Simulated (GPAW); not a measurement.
# Optical response of FeC2S2N2, part 2 of 2

Aim: the dielectric function of FeC2S2N2, and the optical constants that follow from it.

GPAW 26.7.0; DFT, LDA, plane-wave PAW (GPAW data sets), scalar-relativistic, RPA, optical limit.

So far. Step 2 (Ground state): There are states at the Fermi level within the smearing, so the occupations stay smeared and the carriers get a Drude term.

## 4. Dielectric function, RPA

Transitions between filled and empty bands, summed over the zone, give the optical response, so mesh, band count and broadening shape it.

The induced potential is part of this response.

This step: DFT, LDA, plane-wave PAW (GPAW data sets), scalar-relativistic, RPA, optical limit (GPAW 26.7.0).

df.py reads:

```python
from gpaw.response.df import DielectricFunction

df = DielectricFunction('full.gpw', frequencies={'type': 'nonlinear', 'domega0': 0.03, 'omega2': 8},
                        ecut=80,
                        eta=0.1,
                        nbands=58,
                        rate=0.1,
                        txt='df.txt')
for direction in ['x', 'y', 'z']:
    df.get_dielectric_function(xc='RPA', direction=direction, filename=f'df_{direction}.csv')
```

Command:

```
$ OMP_NUM_THREADS=1 python df.py
```

Log:

```text
Using integrator: PointIntegrator
NonLinearFrequencyDescriptor(from 0.000 to 40.239 eV, 436 points)
Nonperiodic BCs:  [False False False]
Using integrator: PointIntegrator
NonLinearFrequencyDescriptor(from 0.000 to 40.239 eV, 436 points)
Nonperiodic BCs:  [False False False]
Using integrator: PointIntegrator

Calculating chi0 body with:
    Ground state adapter containing:
    Number of spins: 2
    Number of kpoints: 384
    Number of irreducible kpoints: 114
    Number of completely occupied states: 16
    Number of partially occupied states: 21

    Linear response parametrization:
    q_c: [0.0, 0.0, 0.0]
    Number of frequency points: 436
    Planewave cutoff: 80.0
    Number of bands: 58
    Number of planewaves: 197
    Broadening (eta): 0.1

Integrating chi0 body.

Symmetries of q_c:
    Direct symmetries (Uq -> q): 4
    Indirect symmetries (TUq -> q): 0
In total 4 allowed symmetries.

114 groups of equivalent kpoints. 70.3125% reduction.

Integral kind: spectral function

Calculating chi0 optical extensions with:
    Ground state adapter containing:
    Number of spins: 2
    Number of kpoints: 384
    Number of irreducible kpoints: 114
    Number of completely occupied states: 16
    Number of partially occupied states: 21

    Linear response parametrization:
    Number of frequency points: 436
    Planewave cutoff: 80.0
    Number of bands: 58
    Number of planewaves: 197
    Broadening (eta): 0.1
Integrating chi0 head and wings.

Symmetries of q_c:
    Direct symmetries (Uq -> q): 4
    Indirect symmetries (TUq -> q): 0
In total 4 allowed symmetries.

114 groups of equivalent kpoints. 70.3125% reduction.

Integral kind: spectral function wings

Calculating drude chi0 with:
    Number of frequency points:436
    Plasma frequency decay rate: 0.1 eV

    Ground state adapter containing:
    Number of spins: 2
    Number of kpoints: 384
    Number of irreducible kpoints: 114
    Number of completely occupied states: 16
    Number of partially occupied states: 21

Symmetries of q_c:
    Direct symmetries (Uq -> q): 4
    Indirect symmetries (TUq -> q): 0
In total 4 allowed symmetries.

114 groups of equivalent kpoints. 70.3125% reduction.

Integral kind: intraband
Plasma frequency:
[[1.79+0.j   0.  +0.j   0.  +0.27j]
 [0.  +0.j   1.27-0.j   0.  +0.j  ]
 [0.  +0.27j 0.  +0.j   0.32+0.j  ]]
```

It took 4.4 min on 1 thread of Arm Neoverse V1, shared host; peak memory 1.2 GiB.

The Im ε has structure finer than the step of the table below, so its rows give means over 0.5 eV, whole bins alone (the curve runs from 0.305 to 15.0 eV). Peaks (eV: height): E ∥ x 1.18: 4.35, 1.73: 4.62, 2.24: 4.14, 4.07: 6.28, 6.02: 4.63, 7.97: 4.81, 10.66: 3.03; E ∥ y 3.64: 2.49, 6.07: 2.26, 8.33: 2.51, 11.10: 2.76; E ∥ z 4.11: 1.77, 8.89: 2.85, 11.18: 2.94, 12.50: 2.98, 14.68: 3.39.

Sum at mesh points, not converged in k. The Im ε by photon energy; means over each step:

| photon energy (eV) | E ∥ x | E ∥ y | E ∥ z |
| --- | --- | --- | --- |
| 1.0 | 3.86 | 1.24 | 0.173 |
| 1.5 | 3.78 | 1.13 | 0.239 |
| 2.0 | 3.72 | 0.904 | 0.380 |
| 2.5 | 2.55 | 1.50 | 0.356 |
| 3.0 | 2.68 | 2.41 | 0.559 |
| 3.5 | 4.89 | 2.40 | 1.21 |
| 4.0 | 5.84 | 2.37 | 1.67 |
| 4.5 | 3.86 | 2.06 | 1.46 |
| 5.0 | 3.96 | 1.44 | 1.45 |
| 5.5 | 3.99 | 1.82 | 1.38 |
| 6.0 | 4.39 | 2.23 | 1.85 |
| 6.5 | 4.10 | 2.12 | 2.23 |
| 7.0 | 4.15 | 1.70 | 2.07 |
| 7.5 | 4.22 | 1.71 | 1.98 |
| 8.0 | 4.65 | 2.20 | 2.16 |
| 8.5 | 4.28 | 2.47 | 2.42 |
| 9.0 | 3.86 | 2.22 | 2.61 |
| 9.5 | 2.57 | 1.90 | 2.19 |
| 10.0 | 2.59 | 1.91 | 2.09 |
| 10.5 | 2.78 | 2.33 | 2.32 |
| 11.0 | 2.94 | 2.66 | 2.75 |
| 11.5 | 2.85 | 2.51 | 2.67 |
| 12.0 | 2.84 | 2.17 | 2.38 |
| 12.5 | 2.89 | 2.28 | 2.85 |
| 13.0 | 2.60 | 2.09 | 2.62 |
| 13.5 | 2.48 | 2.43 | 2.56 |
| 14.0 | 2.35 | 2.52 | 2.61 |
| 14.5 | 2.26 | 3.18 | 3.14 |

Values under 1 per cm are given as 1; sum at mesh points, not converged in k. Absorption coefficient against photon energy:

| photon energy (eV) | E ∥ x (1/cm) | E ∥ y (1/cm) | E ∥ z (1/cm) |
| --- | --- | --- | --- |
| 0.5 | 1.8e5 | 1.5e5 | 10078 |
| 1.0 | 85598 | 40434 | 4057 |
| 1.5 | 1.1e5 | 49219 | 8249 |
| 2.0 | 1.4e5 | 45281 | 20414 |
| 2.5 | 1.3e5 | 80352 | 22132 |
| 3.0 | 1.4e5 | 1.8e5 | 38933 |
| 3.5 | 3.5e5 | 2.1e5 | 1.1e5 |
| 4.0 | 5.1e5 | 2.6e5 | 1.7e5 |
| 4.5 | 4.3e5 | 2.9e5 | 1.8e5 |
| 5.0 | 4.8e5 | 2.2e5 | 2.1e5 |
| 5.5 | 5.4e5 | 2.8e5 | 2.0e5 |
| 6.0 | 6.9e5 | 3.8e5 | 2.8e5 |
| 6.5 | 7.2e5 | 4.1e5 | 4.0e5 |
| 7.0 | 7.7e5 | 3.7e5 | 4.0e5 |
| 7.5 | 8.0e5 | 3.7e5 | 4.1e5 |
| 8.0 | 1.1e6 | 5.0e5 | 4.7e5 |
| 8.5 | 1.1e6 | 6.3e5 | 5.6e5 |
| 9.0 | 1.3e6 | 6.5e5 | 7.3e5 |
| 9.5 | 1.0e6 | 5.9e5 | 6.5e5 |
| 10.0 | 9.5e5 | 5.9e5 | 6.4e5 |
| 10.5 | 1.0e6 | 7.6e5 | 7.3e5 |
| 11.0 | 1.1e6 | 9.1e5 | 8.8e5 |
| 11.5 | 1.2e6 | 9.7e5 | 1.0e6 |
| 12.0 | 1.3e6 | 8.9e5 | 9.0e5 |
| 12.5 | 1.4e6 | 1.0e6 | 1.2e6 |
| 13.0 | 1.4e6 | 9.3e5 | 1.2e6 |
| 13.5 | 1.5e6 | 1.1e6 | 1.2e6 |
| 14.0 | 1.4e6 | 1.1e6 | 1.2e6 |
| 14.5 | 1.3e6 | 1.5e6 | 1.5e6 |

The reflectivity at normal incidence has structure finer than the step of the table below, so its rows give means over 0.25 eV, whole bins alone (the curve runs from 0.305 to 15.0 eV). Peaks (eV: height): E ∥ x 1.178: 21.7, 1.733: 23.2, 2.206: 21.5, 4.112: 27.8, 6.021: 22.5, 9.023: 28.4, 12.750: 21.4; E ∥ y 2.780: 16.3, 5.816: 12.7, 8.269: 13.3, 11.103: 14.6, 12.423: 12.8; E ∥ z 3.468: 13.7, 6.387: 13.6, 8.895: 14.9, 11.177: 15.4, 12.585: 16.1.

Sum at mesh points, not converged in k. Table of reflectivity at normal incidence by photon energy; means over each step:

| photon energy (eV) | E ∥ x (%) | E ∥ y (%) | E ∥ z (%) |
| --- | --- | --- | --- |
| 0.50 | 61.4 | 58.6 | 8.56 |
| 0.75 | 43.2 | 36.3 | 8.54 |
| 1.00 | 18.5 | 6.07 | 9.46 |
| 1.25 | 20.6 | 8.34 | 9.93 |
| 1.50 | 20.1 | 9.19 | 10.3 |
| 1.75 | 22.3 | 9.83 | 10.5 |
| 2.00 | 19.0 | 11.2 | 10.5 |
| 2.25 | 19.9 | 12.8 | 10.4 |
| 2.50 | 15.8 | 14.6 | 10.8 |
| 2.75 | 17.4 | 16.1 | 11.5 |
| 3.00 | 21.4 | 15.2 | 12.1 |
| 3.25 | 24.8 | 14.6 | 13.0 |
| 3.50 | 24.8 | 14.0 | 13.5 |
| 3.75 | 25.3 | 14.0 | 13.4 |
| 4.00 | 27.4 | 13.3 | 12.9 |
| 4.25 | 24.2 | 12.1 | 11.6 |
| 4.50 | 19.0 | 11.6 | 11.2 |
| 4.75 | 18.5 | 9.67 | 11.1 |
| 5.00 | 20.5 | 8.65 | 11.2 |
| 5.25 | 20.3 | 9.79 | 10.6 |
| 5.50 | 20.0 | 12.2 | 11.5 |
| 5.75 | 20.4 | 12.6 | 12.2 |
| 6.00 | 22.1 | 12.5 | 13.2 |
| 6.25 | 21.3 | 12.2 | 13.5 |
| 6.50 | 20.7 | 11.2 | 13.3 |
| 6.75 | 20.0 | 10.7 | 12.6 |
| 7.00 | 20.9 | 8.88 | 11.7 |
| 7.25 | 20.9 | 9.21 | 11.6 |
| 7.50 | 20.6 | 10.1 | 11.4 |
| 7.75 | 23.1 | 11.1 | 11.8 |
| 8.00 | 24.5 | 12.5 | 12.4 |
| 8.25 | 24.5 | 13.2 | 13.1 |
| 8.50 | 24.1 | 13.1 | 13.0 |
| 8.75 | 25.2 | 12.3 | 14.0 |
| 9.00 | 27.7 | 11.7 | 14.0 |
| 9.25 | 24.6 | 10.5 | 12.6 |
| 9.50 | 18.9 | 9.86 | 11.3 |
| 9.75 | 15.5 | 9.59 | 11.0 |
| 10.00 | 15.6 | 10.2 | 11.0 |
| 10.25 | 15.9 | 11.5 | 11.4 |
| 10.50 | 15.8 | 12.4 | 12.5 |
| 10.75 | 17.8 | 12.9 | 13.2 |
| 11.00 | 17.7 | 14.2 | 14.5 |
| 11.25 | 18.6 | 14.3 | 15.2 |
| 11.50 | 18.2 | 13.6 | 14.4 |
| 11.75 | 18.2 | 13.0 | 13.1 |
| 12.00 | 18.8 | 11.3 | 12.3 |
| 12.25 | 18.4 | 11.8 | 13.5 |
| 12.50 | 19.7 | 12.5 | 15.7 |
| 12.75 | 21.1 | 11.6 | 15.7 |
| 13.00 | 19.6 | 10.9 | 14.8 |
| 13.25 | 19.3 | 11.2 | 14.1 |
| 13.50 | 20.0 | 13.2 | 14.6 |
| 13.75 | 18.6 | 13.5 | 14.0 |
| 14.00 | 17.2 | 13.1 | 14.1 |
| 14.25 | 19.1 | 15.4 | 15.7 |
| 14.50 | 16.2 | 17.8 | 17.7 |
| 14.75 | 15.8 | 18.5 | 20.1 |

The loss function −Im 1/ε at q → 0 has structure finer than the step of the table below, so its rows give means over 0.5 eV, whole bins alone (the curve runs from 0.305 to 15.0 eV). Peaks (eV: height): E ∥ x 0.88: 0.282, 9.55: 0.402, 13.95: 0.431, 14.49: 0.467; E ∥ y 0.85: 0.687, 4.56: 0.205, 11.94: 0.326; E ∥ z 9.42: 0.245, 11.79: 0.284, 13.69: 0.314.

Sum at mesh points, not converged in k. Loss function −Im 1/ε at q → 0 against energy loss; means over each step:

| energy loss (eV) | E ∥ x | E ∥ y | E ∥ z |
| --- | --- | --- | --- |
| 1.0 | 0.172 | 0.337 | 0.0139 |
| 1.5 | 0.103 | 0.104 | 0.0167 |
| 2.0 | 0.108 | 0.0585 | 0.0260 |
| 2.5 | 0.0998 | 0.0636 | 0.0232 |
| 3.0 | 0.0533 | 0.112 | 0.0305 |
| 3.5 | 0.0843 | 0.136 | 0.0597 |
| 4.0 | 0.116 | 0.167 | 0.0974 |
| 4.5 | 0.165 | 0.189 | 0.104 |
| 5.0 | 0.138 | 0.157 | 0.105 |
| 5.5 | 0.148 | 0.127 | 0.0928 |
| 6.0 | 0.153 | 0.171 | 0.106 |
| 6.5 | 0.176 | 0.203 | 0.143 |
| 7.0 | 0.177 | 0.203 | 0.162 |
| 7.5 | 0.180 | 0.161 | 0.158 |
| 8.0 | 0.191 | 0.168 | 0.156 |
| 8.5 | 0.222 | 0.216 | 0.175 |
| 9.0 | 0.261 | 0.251 | 0.213 |
| 9.5 | 0.377 | 0.247 | 0.236 |
| 10.0 | 0.334 | 0.210 | 0.215 |
| 10.5 | 0.304 | 0.214 | 0.201 |
| 11.0 | 0.307 | 0.236 | 0.214 |
| 11.5 | 0.325 | 0.288 | 0.266 |
| 12.0 | 0.333 | 0.308 | 0.263 |
| 12.5 | 0.333 | 0.302 | 0.254 |
| 13.0 | 0.379 | 0.300 | 0.302 |
| 13.5 | 0.399 | 0.266 | 0.305 |
| 14.0 | 0.413 | 0.267 | 0.290 |
| 14.5 | 0.416 | 0.253 | 0.269 |

The Im ε, E ∥ x has structure finer than the step of the table below, so its rows give means over 0.5 eV, whole bins alone (the curve runs from 0.305 to 15.0 eV). Peaks (eV: height): without local fields 1.73: 4.91, 2.21: 4.74, 3.94: 11.2, 5.87: 10.1, 8.45: 5.76, 10.66: 9.28; with local fields 1.18: 4.35, 1.73: 4.62, 2.24: 4.14, 4.07: 6.28, 6.02: 4.63, 7.97: 4.81, 10.66: 3.03.

Sum at mesh points, not converged in k. Table of Im ε, E ∥ x by photon energy; means over each step:

| photon energy (eV) | without local fields | with local fields |
| --- | --- | --- |
| 1.0 | 3.80 | 3.86 |
| 1.5 | 3.90 | 3.78 |
| 2.0 | 4.16 | 3.72 |
| 2.5 | 2.94 | 2.55 |
| 3.0 | 3.34 | 2.68 |
| 3.5 | 6.91 | 4.89 |
| 4.0 | 10.2 | 5.84 |
| 4.5 | 6.79 | 3.86 |
| 5.0 | 7.97 | 3.96 |
| 5.5 | 8.69 | 3.99 |
| 6.0 | 9.14 | 4.39 |
| 6.5 | 7.71 | 4.10 |
| 7.0 | 6.19 | 4.15 |
| 7.5 | 4.66 | 4.22 |
| 8.0 | 3.60 | 4.65 |
| 8.5 | 5.43 | 4.28 |
| 9.0 | 3.76 | 3.86 |
| 9.5 | 3.18 | 2.57 |
| 10.0 | 4.49 | 2.59 |
| 10.5 | 7.86 | 2.78 |
| 11.0 | 6.52 | 2.94 |
| 11.5 | 4.27 | 2.85 |
| 12.0 | 2.87 | 2.84 |
| 12.5 | 2.55 | 2.89 |
| 13.0 | 2.36 | 2.60 |
| 13.5 | 1.59 | 2.48 |
| 14.0 | 1.24 | 2.35 |
| 14.5 | 1.28 | 2.26 |

From ε follow the optical constants at some laser and lamp lines:

| wavelength (nm) | n x | k x | R (%) x | 1/α x | n y | k y | R (%) y | 1/α y |
| --- | --- | --- | --- | --- | --- | --- | --- | --- |
| 1550 | 1.26 | 1.701 | 36.9 | 73 nm | 0.80 | 1.069 | 27.0 | 116 nm |
| 800 | 2.37 | 0.737 | 20.4 | 86 nm | 1.79 | 0.302 | 9.1 | 211 nm |
| 532 | 2.06 | 0.815 | 17.9 | 52 nm | 2.10 | 0.267 | 13.2 | 158 nm |
| 405 | 2.71 | 0.531 | 22.8 | 61 nm | 2.04 | 0.597 | 14.9 | 54 nm |
| 365 | 2.66 | 0.950 | 25.6 | 31 nm | 1.95 | 0.603 | 13.9 | 48 nm |
| 308 | 2.40 | 1.302 | 27.6 | 19 nm | 1.83 | 0.653 | 13.2 | 38 nm |
| 248 | 2.15 | 0.962 | 20.8 | 21 nm | 1.66 | 0.427 | 8.5 | 46 nm |

In reflection the computed colour is grey: x = 0.308, y = 0.322, luminous reflectivity 14 %.

## 5. Outcome

**Reading.** At this level (LDA, RPA) FeC2S2N2 is a metal. The mesh is too coarse to trust the carriers' weight, the reflectivity or the colour to better than tens of per cent. In reflection the computed colour is grey: x = 0.308, y = 0.322, luminous reflectivity 14 %. The carriers' damping of 0.1 eV is typed, not computed; it shapes the response at the lowest energies. The magnetic state comes from one start and need not be the lowest. In this version of GPAW the matrix elements of the optical limit are incomplete, which can lower ε − 1 by up to a tenth where first-row anions or d states rule, and shift it by more in d metals. GPAW's carrier term has the form −ωp²/(ω + i·rate)², which damps like twice the rate and fails at low energy, so the curves leave the lowest energies out. The sum runs over mesh points 0.22 Å⁻¹ apart with no interpolation, so peaks are partly noise of the mesh, and the Drude plasma energy, a sum over the Fermi surface, isn't converged. Besides steps told in other documents, this task had 1 step that ran out of time; those not told in a step above aren't shown.

[Machine, clock and banner lines and Python warnings are left out of the logs.]

[Logs are printed without paths, hosts, clocks, repeated set-up lines and the standing remarks that a program may print on its own settings, such as how far it seeks lower states.]

[Hosts, paths, dates, database ids (printed as entryN), source tags and the programs' standing remarks are cut or masked in the printed files.]
